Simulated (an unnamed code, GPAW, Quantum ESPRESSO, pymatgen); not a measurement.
**GePt: is the PBE cell converged?**

A determination of GePt (Acta Crystallographica B (24,1968-38,1982) 29 1991 1973; from the Crystallography Open Database) has the symmetry Pnma by its coordinates and, in the standard setting, a = 5.7190 Å, b = 3.6970 Å, c = 6.0840 Å; the temperature isn't stated. Of 1 other database entry left by a screen for date, conditions and known doubts (one for each paper, copies merged, outliers from papers on other subjects dropped), 1 agrees within 0.3 % on the edges; its volume differs by +0.4 %. The paper may order the axes otherwise. The calculations give a static lattice, without the thermal and zero-point expansion that the measured cell holds, so a cell somewhat smaller than measured can be the better one. The base settings aren't converged: a denser mesh moves the PBE edges by up to 0.22 %. Before PBE is judged against this, how far do numerical settings and the program move its result?

Method: plane-wave DFT, scalar-relativistic, without spin-orbit coupling; levels PBE, program as each step says, in the unnamed code.

## Step 1: The starting structure

It takes space group Pnma (No. 62, orthorhombic). Conventional cell: a = 5.719 Å, b = 3.697 Å, c = 6.084 Å, α = 90.00°, β = 90.00°, γ = 90.00°. Nearest to Ge lie 6 Pt at 2.48 to 2.65 Å. Nearest to Pt lie 6 Ge at 2.48 to 2.65 Å. Farther neighbours are not listed.

## Step 2: PBE, the base run

PBE is the base level; it sets the cell against which the other runs are read. The cutoff is 420 eV.

The input, input.yaml:

```yaml
crystal:
  lattice:
    - [5.719, 0.0, 0.0]
    - [0.0, 3.697, 0.0]
    - [0.0, 0.0, 6.084]
  atoms:
    - { symbol: Ge, position: [0.185, 0.25, 0.59] }
    - { symbol: Ge, position: [0.315, 0.75, 0.09] }
    - { symbol: Ge, position: [0.685, 0.25, 0.91] }
    - { symbol: Ge, position: [0.815, 0.75, 0.41] }
    - { symbol: Pt, position: [0.9995, 0.25, 0.1908] }
    - { symbol: Pt, position: [0.5005, 0.75, 0.6908] }
    - { symbol: Pt, position: [0.4995, 0.25, 0.3092] }
    - { symbol: Pt, position: [0.0005, 0.75, 0.8092] }
kpoints:
  mp_grid: { grid: [6, 9, 6] }
scf:
  occupations: { method: fermi_dirac, width: 0.05 }
hamiltonian:
  xc: pbe
  pseudopotentials: { kind: paw, paw: { folder: soft_1 } }
relax:
  f_tol: 0.01
  max_steps: 60
  cell: { stress_tol: 0.02 }
output:
  forces: true
  stress: true
  write_density: true
  write_potential: true
  elf: true
  volumetric_format: npy
```

On the command line:

```
$ dft run input.yaml --threads 4 --pin off --max-ram 16384MiB --backend cpu --events-out ev --progress --plain --runs-dir out
```

Numbers of over 12 decimals in the logs are rounded to 6 here.

Log:

```text
Engine: dft, aarch64-unknown-linux-gnu
Pseudopotentials: kind: paw
Pseudopotential: Ge, paw, valence charge 14, recommended cutoff 420 eV (normal), soft_1/Ge.paw
Pseudopotential: Pt, paw, valence charge 18, recommended cutoff 420 eV (normal), soft_1/Pt.paw
Functional definition: PBE
  parameter kappa = 0.804
  parameter beta = 0.066725
  exchange = pbe_x(kappa = kappa, mu = beta*pi^2/3)
  correlation = pbe_c(beta = beta)
Crystal: 8 atoms, lattice volume = 128.635 Å³
Basis set: ecut = 420 eV, 2527 PW (Γ), exchange–correlation on 80×50×90 points (8 copies of the dense FFT grid, shifted against one another)
Bands: 77, of which v1, the nominal top of the filled ones, is band 64 counted from 1 (63 counted from 0)
Symmetry: 8 space group operations
Space group: Pnma (ITA 62), of the structure as read, at distance tolerance 5.0e-5 Å
k-points: 80 of 324
Non-local potential: Ge, projectors of the file, l = 0: 2, l = 1: 2, l = 2: 3, l = 3: 1
Non-local potential: Pt, projectors of the file, l = 0: 3, l = 1: 2, l = 2: 2, l = 3: 1
PAW form: soft (Blöchl's): semilocal exchange-correlation on the pseudo side does not see the compensation charge
PAW one-centre angular grid: Ge, 590 points (default); XC on 64 Gauss nodes
PAW one-centre angular grid: Pt, 590 points (default); XC on 64 Gauss nodes
Initial density: superposition of atomic densities (chi_scale 0.1, normalization cell, long waves kept (reshape's long-wave potential 0.00 eV rms))
Initial wavefunctions: pseudopotential atomic-orbital guess
Functional: x = pbe(κ = 0.804, μ = 0.219515), c = pbe(β = 0.066725)
SCF iter   1: F=—  HF=-67286.227507 eV  |F-HF|=—  |Δ(HF+E_count)|=         —  Δρ=1.03e-1  dr2=1.80e1  ethr=3.10e-3  ⟨swp⟩=5.7  Hψ=20131  notcnv=0  defer=47
preconditioner: auto → Kerker (q_TF=auto, 2.726 Å⁻¹)  [metal: Δε(μ)=0.066 eV  Ē_g=17.683 eV  σ=0.050 eV  W_gap=0.32  n_scr=42 (ndim 8)  ℏωp=32.1 eV  f_vac=0.000  D(μ)=2.36/eV (n_scr^D=10)]
SCF iter   2: F=—  HF=-67283.360718 eV  |F-HF|=—  |Δ(HF+E_count)|=    2.87e0  Δρ=5.25e-2  dr2=4.80e0  ethr=3.10e-3  ⟨swp⟩=2.0  Hψ=9356  notcnv=0  defer=313
SCF iter   3: F=—  HF=-67282.398565 eV  |F-HF|=—  |Δ(HF+E_count)|=   9.62e-1  Δρ=8.72e-3  dr2=1.09e-1  ethr=3.10e-3  ⟨swp⟩=2.0  Hψ=8422  notcnv=0  defer=313
SCF iter   4: F=—  HF=-67282.381402 eV  |F-HF|=—  |Δ(HF+E_count)|=   1.72e-2  Δρ=2.72e-3  dr2=9.52e-3  ethr=8.48e-5  ⟨swp⟩=2.0  Hψ=11635  notcnv=0  defer=369
SCF iter   5: F=—  HF=-67282.371194 eV  |F-HF|=—  |Δ(HF+E_count)|=   1.02e-2  Δρ=1.03e-3  dr2=1.94e-3  ethr=7.44e-6  ⟨swp⟩=2.1  Hψ=8860  notcnv=0  defer=369
SCF iter   6: F=—  HF=-67282.371040 eV  |F-HF|=—  |Δ(HF+E_count)|=   1.54e-4  Δρ=2.59e-4  dr2=1.18e-4  ethr=1.51e-6  ⟨swp⟩=2.0  Hψ=8027  notcnv=0  defer=369
SCF iter   7: F=—  HF=-67282.371019 eV  |F-HF|=—  |Δ(HF+E_count)|=   2.09e-5  Δρ=6.14e-5  dr2=4.88e-6  ethr=9.25e-8  ⟨swp⟩=3.0  Hψ=10908  notcnv=0  defer=369
SCF iter   8: F=—  HF=-67282.370991 eV  |F-HF|=—  |Δ(HF+E_count)|=   2.80e-5  Δρ=1.47e-5  dr2=3.60e-7  ethr=3.81e-9  ⟨swp⟩=2.0  Hψ=8012  notcnv=0  defer=369
SCF iter   9: F=-67282.370991 eV  HF=-67282.370991 eV  |F-HF|=8.00e-10  |Δ(HF+E_count)|=   1.00e-7  Δρ=4.01e-6  dr2=2.19e-8  ethr=7.81e-11  ⟨swp⟩=7.7  Hψ=33589  notcnv=0
SCF 1 converged in 9 iterations: F = -67282.370991 eV  dr2 = 2.19e-8
  greatest PAW one-centre occupation: 1.000 electrons in one spin orbital (limit 2), on the Pt atom at site 7 (counted from 0), in its partial waves of l = 0
relax step   1: F+E_penalty+E_count = -67282.37099113 eV  Δ(F+E_penalty+E_count) = +0.000e0 eV  max|allowed force component| = 8.040e-2 eV/Å  Δτ_max = 0.0000 Å  P = +8.337 GPa  Ω = 128.635 Å³  (9 SCF iters, dr2 threshold 1.00e-7 eV, accepted)
[... from here on, the SCF cycles and remarks between the steps are left out ...]
relax step   2: F+E_penalty+E_count = -67282.44398049 eV  Δ(F+E_penalty+E_count) = -7.299e-2 eV  max|allowed force component| = 8.850e-2 eV/Å  Δτ_max = 0.0482 Å  P = -4.462 GPa  Ω = 140.022 Å³  energy of the carried Pulay correction = -5.626e-3 eV  (7 SCF iters, dr2 threshold 8.00e-7 eV, accepted)
relax step   3: F+E_penalty+E_count = -67282.52395704 eV  Δ(F+E_penalty+E_count) = -7.998e-2 eV  max|allowed force component| = 3.285e-2 eV/Å  Δτ_max = 0.0259 Å  P = -0.482 GPa  Ω = 135.625 Å³  energy of the carried Pulay correction = -3.511e-3 eV  (6 SCF iters, dr2 threshold 8.00e-7 eV, accepted)
relax step   4: F+E_penalty+E_count = -67282.52557217 eV  Δ(F+E_penalty+E_count) = -1.615e-3 eV  max|allowed force component| = 1.304e-2 eV/Å  Δτ_max = 0.0061 Å  P = +0.086 GPa  Ω = 135.019 Å³  energy of the carried Pulay correction = -3.214e-3 eV  (6 SCF iters, dr2 threshold 7.20e-7 eV, accepted)
relax step   5: F+E_penalty+E_count = -67282.52563248 eV  Δ(F+E_penalty+E_count) = -6.030e-5 eV  max|allowed force component| = 9.242e-3 eV/Å  Δτ_max = 0.0041 Å  P = +0.005 GPa  Ω = 135.057 Å³  energy of the carried Pulay correction = -3.232e-3 eV  (6 SCF iters, dr2 threshold 2.79e-8 eV, accepted)
relax step   6: F+E_penalty+E_count = -67282.52861674 eV  Δ(F+E_penalty+E_count) = -2.984e-3 eV  max|allowed force component| = 9.161e-3 eV/Å  Δτ_max = 0.0000 Å  P = -0.008 GPa  Ω = 135.057 Å³  stress off target by 3.08e-2 GPa  SCF on the basis re-selected at this cell (its energy is not comparable with the rows above)  (8 SCF iters)
relax step   7: F+E_penalty+E_count = -67282.52864680 eV  Δ(F+E_penalty+E_count) = -3.005e-5 eV  max|allowed force component| = 3.619e-4 eV/Å  Δτ_max = 0.0015 Å  P = -0.001 GPa  Ω = 135.056 Å³  energy of the carried Pulay correction = +3.583e-7 eV  (6 SCF iters, dr2 threshold 2.38e-9 eV, accepted)
relax step   8: F+E_penalty+E_count = -67282.52864859 eV  Δ(F+E_penalty+E_count) = -1.798e-6 eV  max|allowed force component| = 3.600e-4 eV/Å  Δτ_max = 0.0000 Å  P = -0.001 GPa  Ω = 135.056 Å³  stress off target by 3.60e-3 GPa  SCF on the basis re-selected at this cell (its energy is not comparable with the rows above)  (8 SCF iters)
basis re-selected at this cell: Δ(F+E_penalty+E_count) = -1.798e-6 eV, ΔP = -0.000 GPa vs the last step (what re-selecting the basis moved, of the pressure what is left beyond the Pulay correction that the steps carried, after the strain that the cell walked since its last selection, with what the two solves' SCF thresholds leave and, on support functions, any second-order correction that the steps lacked; it is no m [...]
SCF converged after 8 iterations
Free energy (F): -67282.528649 eV
Harris-Foulkes:  -67282.528649 eV  (|F-HF|=1.46e-11)
Internal energy: -67282.511747 eV  (E = F + TS)
E sigma→0 (E₀):  -67282.520198 eV
Entropy (-TS):   -0.016901 eV (-2.113 meV/atom)
Fermi energy:    16.884112 eV
--- Per-component energies (eV) ---
  E_band       = -1175.323222
  E_kinetic    = 2760.882049
  E_local      = -14368.188421  (includes V_loc(G=0)·N_el)
  E_nonlocal   = 1685.994573
  E_hartree    = 6267.062941
  E_xc         = -1217.565648
  E_vxc        = -1348.381087  (∫ρ·V_xc dr)
  E_paw        = -45991.161545  (= ΣΔE_a)
  E_vpaw       = -2439.760759  (= ΣTr[D̂ρ^β])
  E_aug_tail   = 0.004538  (compensation charges beyond the density's cutoff)
  E_ewald      = -16419.540234
  E_smearing   = -0.016901  (= −TS)
  E_closure    = -0.000000  (closes the sum)
  Σ components = -67282.528649   (vs F -67282.528649, Δ=0.00e0)
--- Forces (eV/Å), atoms counted from 1 ---
  atom   1  Ge     0.00036002    -0.00000000    -0.00014132
  atom   2  Ge    -0.00036002    -0.00000000    -0.00014132
  atom   3  Ge     0.00036002    -0.00000000     0.00014132
  atom   4  Ge    -0.00036002     0.00000000     0.00014132
  atom   5  Pt    -0.00035603     0.00000000    -0.00024420
  atom   6  Pt     0.00035603     0.00000000    -0.00024420
  atom   7  Pt    -0.00035603     0.00000000     0.00024420
  atom   8  Pt     0.00035603     0.00000000     0.00024420
  max |Σ_I F_I| component: 8.67e-18 eV/Å
--- Stress (GPa, compression-positive) ---
       -0.001979       0.000000       0.000000
        0.000000       0.001149       0.000000
        0.000000       0.000000      -0.003605
  P = ⅓ Tr σ = -0.0015 GPa (-0.015 kbar)
--- Band table (eV; the first three rows and the last of 80) ---
  k-point 0: bands = [... 60 lower, 14.5293, 15.5144, 15.5920, 15.9877, 17.5406, 17.6726, 19.8597, 20.0901, ... 9 higher]
  k-point 1: bands = [... 60 lower, 15.0376, 15.2957, 16.0256, 16.0811, 17.7957, 17.7993, 19.5936, 19.6297, ... 9 higher]
  k-point 2: bands = [... 60 lower, 14.7590, 15.3390, 16.2765, 16.9931, 17.7883, 18.1538, 18.9105, 19.0758, ... 9 higher]
  k-point 79: bands = [... 60 lower, 14.5848, 14.5848, 14.6803, 14.6803, 18.8116, 18.8116, 19.4363, 19.4363, ... 9 higher]
--- Relaxed structure (6 steps of the walk, 6 accepted, 2 SCFs on fresh bases) ---
  F+E_penalty+E_count = -67282.52864859 eV   max|allowed force component| = 3.600e-4 eV/Å   (the final SCF, on the basis selected at the relaxed cell)
  cell:  # Å, volume = 135.0561 Å³
    - [5.824229, 0.0, 0.0]
    - [0.0, 3.749040, 0.0]
    - [0.0, 0.0, 6.185225]
  atoms:
    - { symbol: Ge, position: [0.186701, 0.25, 0.588025] }
    - { symbol: Ge, position: [0.313299, 0.750000, 0.088025] }
    - { symbol: Ge, position: [0.686701, 0.25, 0.911975] }
    - { symbol: Ge, position: [0.813299, 0.750000, 0.411975] }
    - { symbol: Pt, position: [0.997857, 0.25, 0.192715] }
    - { symbol: Pt, position: [0.502143, 0.750000, 0.692715] }
    - { symbol: Pt, position: [0.497857, 0.25, 0.307285] }
    - { symbol: Pt, position: [0.00214343, 0.750000, 0.807285] }
```

Elapsed: 2.1 min, on 4 threads of Arm Neoverse V1, shared host; peak memory 1 GiB.

Step by step:

```tsv
step	energy less that of the first step (eV)	largest force component (eV/Å)	pressure (GPa)	volume (Å³)
1	0.0000	0.0804	8.34	128.63
2	-0.0730	0.0885	-4.46	140.02
3	-0.1530	0.0329	-0.48	135.62
4	-0.1546	0.0130	0.09	135.02
5	-0.1546	0.0092	0.00	135.06
6*	-0.1576	0.0092	-0.01	135.06
7	-0.1577	0.0004	0.00	135.06
8*	-0.1577	0.0004	0.00	135.06
```

Relaxation steps marked * repeat the geometry before them on a plane-wave basis chosen anew for their cell, so energy and pressure can jump there.

The run keeps the 8 symmetry operations that it works with, so distortions that break them were not tested.

```tsv
conventional cell, symmetrised	before	after	change
a (Å)	5.719	5.824	+1.8 %
b (Å)	3.697	3.749	+1.4 %
c (Å)	6.084	6.185	+1.7 %
volume (Å³/atom)	16.08	16.88	+5.0 %
```

The atoms that moved most (Å, as changes of fractional coordinates times the final cell):

```tsv
atom	dx	dy	dz	length
Ge1	0.010	0.000	-0.012	0.016
Ge2	-0.010	0.000	-0.012	0.016
Ge4	-0.010	0.000	0.012	0.016
Ge3	0.010	0.000	0.012	0.016
Pt7	-0.010	0.000	-0.012	0.015
Pt6	0.010	0.000	0.012	0.015
Pt8	0.010	0.000	-0.012	0.015
Pt5	-0.010	0.000	0.012	0.015
```

The relaxed structure:

```
Ge Pt
1.0
     5.82423    0.00000    0.00000
     0.00000    3.74904    0.00000
     0.00000    0.00000    6.18523
Ge Pt
4 4
Direct
  0.18670 0.25000 0.58803
  0.31330 0.75000 0.08803
  0.68670 0.25000 0.91197
  0.81330 0.75000 0.41197
  0.99786 0.25000 0.19272
  0.50214 0.75000 0.69272
  0.49786 0.25000 0.30728
  0.00214 0.75000 0.80728
```

Conventional cell: a = 5.8242 Å (+1.84 %), b = 3.7490 Å (+1.41 %), c = 6.1852 Å (+1.66 %); volume 16.882 Å³ an atom.

PBE: volume error +5.0 %.

## Step 3: PBE, cutoff 300 eV

This run takes the base input with another plane-wave cutoff. Stress converges more slowly with the basis than energy does, so cells feel a low cutoff first.

input.yaml: that of step 2 with these lines changed.

```diff
@@ -28,5 +28,3 @@
   stress: true
-  write_density: true
-  write_potential: true
-  elf: true
-  volumetric_format: npy
+basis:
+  ecutwfc: 300
```

Log:

```text
Warning: basis.ecutwfc = 300 eV is below the records' recommended 420 eV, and the density's cutoff is lower with it unless basis.ecutrho_ratio is high enough to keep the records' density cutoff: compare with a run at a higher cutoff
[...]
Crystal: 8 atoms, lattice volume = 128.635 Å³
[...]
- [0.0, 0.0, 6.192206]
  atoms:
    - { symbol: Ge, position: [0.185967, 0.25, 0.588294] }
    - { symbol: Ge, position: [0.314033, 0.75, 0.088294] }
    - { symbol: Ge, position: [0.685967, 0.25, 0.911706] }
    - { symbol: Ge, position: [0.814033, 0.75, 0.411706] }
    - { symbol: Pt, position: [0.996918, 0.25, 0.191724] }
    - { symbol: Pt, position: [0.503082, 0.75, 0.691724] }
    - { symbol: Pt, position: [0.496918, 0.25, 0.308276] }
    - { symbol: Pt, position: [0.00308234, 0.75, 0.808276] }
[key lines of the parts left out:]
SCF converged after 8 iterations
Free energy (F): -67281.771208 eV
Fermi energy:    16.808691 eV
P = ⅓ Tr σ = 0.0013 GPa (0.013 kbar)
```

Elapsed: 2.6 min, on 4 threads; peak memory 0.8 GiB; 10 min of CPU time.

Conventional cell: a = 5.8262 Å (+1.87 %), b = 3.7557 Å (+1.59 %), c = 6.1922 Å (+1.78 %); volume 16.937 Å³ an atom.

PBE, cutoff 300 eV: volume error +5.3 %, against +5.0 % for PBE; the edges move by 0.18 % at most.

## Step 4: PBE, cutoff 600 eV

This run takes the base input with another plane-wave cutoff. Stress converges more slowly with the basis than energy does, so cells feel a low cutoff first.

input.yaml: that of step 3 with these lines changed.

```diff
@@ -29,2 +29,2 @@
 basis:
-  ecutwfc: 300
+  ecutwfc: 600
```

Log:

```text
[...]
Crystal: 8 atoms, lattice volume = 128.635 Å³
Basis set: ecut = 600 eV, 4293 PW (Γ), exchange–correlation on 96×60×100 points (8 copies of the dense FFT grid, shifted against one another)
Bands: 77, of which v1, the nominal top of the filled ones, is band 64 counted from 1 (63 counted from 0)
Symmetry: 8 space group operations
[...]
k-points: 80 of 324
[...]
atoms:
    - { symbol: Ge, position: [0.186709, 0.25, 0.587763] }
    - { symbol: Ge, position: [0.313291, 0.750000, 0.087763] }
    - { symbol: Ge, position: [0.686709, 0.25, 0.912237] }
    - { symbol: Ge, position: [0.813291, 0.750000, 0.412237] }
    - { symbol: Pt, position: [0.997966, 0.25, 0.192765] }
    - { symbol: Pt, position: [0.502034, 0.750000, 0.692765] }
    - { symbol: Pt, position: [0.497966, 0.25, 0.307235] }
    - { symbol: Pt, position: [0.00203355, 0.750000, 0.807235] }
[key lines of the parts left out:]
SCF converged after 10 iterations
Free energy (F): -67282.542060 eV
Fermi energy:    16.888612 eV
P = ⅓ Tr σ = 0.0032 GPa (0.032 kbar)
```

Run time: 1.7 min. Hardware: 4 threads; peak memory 1.4 GiB.

Conventional cell: a = 5.8244 Å (+1.84 %), b = 3.7481 Å (+1.38 %), c = 6.1852 Å (+1.66 %); volume 16.878 Å³ an atom.

PBE, cutoff 600 eV: volume error +5.0 %, against +5.0 % for PBE; the edges move by 0.02 % at most.

## Step 5: PBE, k-mesh 8×12×8

This run takes the base input with another k-mesh, to see whether the cell has converged in Brillouin-zone sampling.

input.yaml: that of step 4 with these lines changed.

```diff
@@ -15,3 +15,3 @@
 kpoints:
-  mp_grid: { grid: [6, 9, 6] }
+  mp_grid: { grid: [8, 12, 8] }
 scf:
@@ -28,3 +28 @@
   stress: true
-basis:
-  ecutwfc: 600
```

Log:

```text
[...]
Crystal: 8 atoms, lattice volume = 128.635 Å³
Basis set: ecut = 420 eV, 2527 PW (Γ), exchange–correlation on 80×50×90 points (8 copies of the dense FFT grid, shifted against one another)
Bands: 77, of which v1, the nominal top of the filled ones, is band 64 counted from 1 (63 counted from 0)
Symmetry: 8 space group operations
[...]
k-points: 175 of 768
[...]
atoms:
    - { symbol: Ge, position: [0.186362, 0.25, 0.588449] }
    - { symbol: Ge, position: [0.313638, 0.750000, 0.088449] }
    - { symbol: Ge, position: [0.686362, 0.25, 0.911551] }
    - { symbol: Ge, position: [0.813638, 0.750000, 0.411551] }
    - { symbol: Pt, position: [0.997809, 0.25, 0.192394] }
    - { symbol: Pt, position: [0.502191, 0.750000, 0.692394] }
    - { symbol: Pt, position: [0.497809, 0.25, 0.307606] }
    - { symbol: Pt, position: [0.00219056, 0.750000, 0.807606] }
[key lines of the parts left out:]
SCF converged after 8 iterations
Free energy (F): -67282.530534 eV
Fermi energy:    16.870848 eV
P = ⅓ Tr σ = -0.0128 GPa (-0.128 kbar)
```

Elapsed: 3 min, on 4 threads; peak memory 1.5 GiB; 12 min of CPU time.

Conventional cell: a = 5.8193 Å (+1.75 %), b = 3.7573 Å (+1.63 %), c = 6.1754 Å (+1.50 %); volume 16.878 Å³ an atom.

PBE, k-mesh 8×12×8: volume error +5.0 %, against +5.0 % for PBE; the edges move by 0.22 % at most.

(Part 1 of 2 ends here.)

[Logs are printed without paths, hosts, clocks, repeated set-up lines and the standing remarks that a program may print on its own settings, such as how far it seeks lower states.]

[Hosts, paths, dates, database ids (printed as entryN), source tags and the programs' standing remarks are cut or masked in the printed files.]

[Quantum ESPRESSO's closing line is left out.]

[This study's Quantum ESPRESSO runs used version 7.5.]
